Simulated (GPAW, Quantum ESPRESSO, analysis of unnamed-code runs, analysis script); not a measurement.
Computed results, one entry a study.

**V_O in Al2O3 (R-3c): levels and formation energies (GPAW)**

The cell holds 79 atoms: 32 Al and 47 O. Cell: a = 10.292 Å, b = 10.292 Å, c = 10.292 Å, α = 55.4°, β = 55.4°, γ = 55.4°. It derives from Al2O3 (space group R-3c). Nearest the centre at fractional (0.625, 0.278, 0.472): Al2 at 1.97 Å, Al41 at 1.97 Å, Al53 at 2.08 Å, Al52 at 2.08 Å, O16 at 2.47 Å, O79 at 2.47 Å, O18 at 2.60 Å, O57 at 2.60 Å. The cell carries charge +1.

| Item | Value |
| --- | --- |
| method | GPAW plane-wave PAW DFT, PBEsol; relaxation of all atoms of a defect supercell at fixed charge in a uniform background (and 2 further levels or steps) |
| program | GPAW 26.7.0 and analysis script |
| settings of one run | k points one point (1/4, 1/4, 1/4), mode pw, nbands 197, convergence density: 1e-05, forces: 0.001, cutoff 550 eV, ecut scale 550, twin task dl-3ebb594918603e54, cell from relaxed with Quantum ESPRESSO at this level in an earlier run |
| cost | 4 runs, 17 min in all on 4 MPI ranks of Arm Neoverse V1, shared host (the runs of this entry) |
| notes | The cell carries charge +1 in a uniform background. Of the steps between neighbouring charges, (0/−1) (6.52 eV) lies outside the gap. Where such a step puts a carrier into a host band, it costs more at these k-points than at the band edge (no band-filling term is applied), and its value means little; where the carrier stays bound, the too small gap or a large relaxation puts the step outside. Limits: one k-point off the zone centre stands for the whole zone; PBEsol makes the gap too small and tends to spread out bound carriers. |
| gap of the host | 5.98 eV |
| level (plus 2/plus 1) | 2.30 eV above the valence top |
| level (plus 1/0) | 2.71 eV above the valence top |
| formation energy at charge plus 2, Fermi level at the valence top, the exchanged atoms from their elements | 1.73 eV |
| formation energy at charge plus 1, Fermi level at the valence top, the exchanged atoms from their elements | 4.03 eV |
| formation energy at charge 0, Fermi level at the valence top, the exchanged atoms from their elements | 6.74 eV |

With GPAW, V_O has (+2/+1) at 2.30 and (+1/0) at 2.71 eV above the valence top, in a gap of 5.98 eV (charges −1 to +2 were run). The largest correction, 0.539 eV at charge +2, is 0.908 eV from the point charge and -0.370 eV from the shift.

[Hosts, paths, dates, database ids (printed as entryN), source tags and the programs' standing remarks are cut or masked in the printed files.]

[This study's Quantum ESPRESSO runs used version 7.5.]
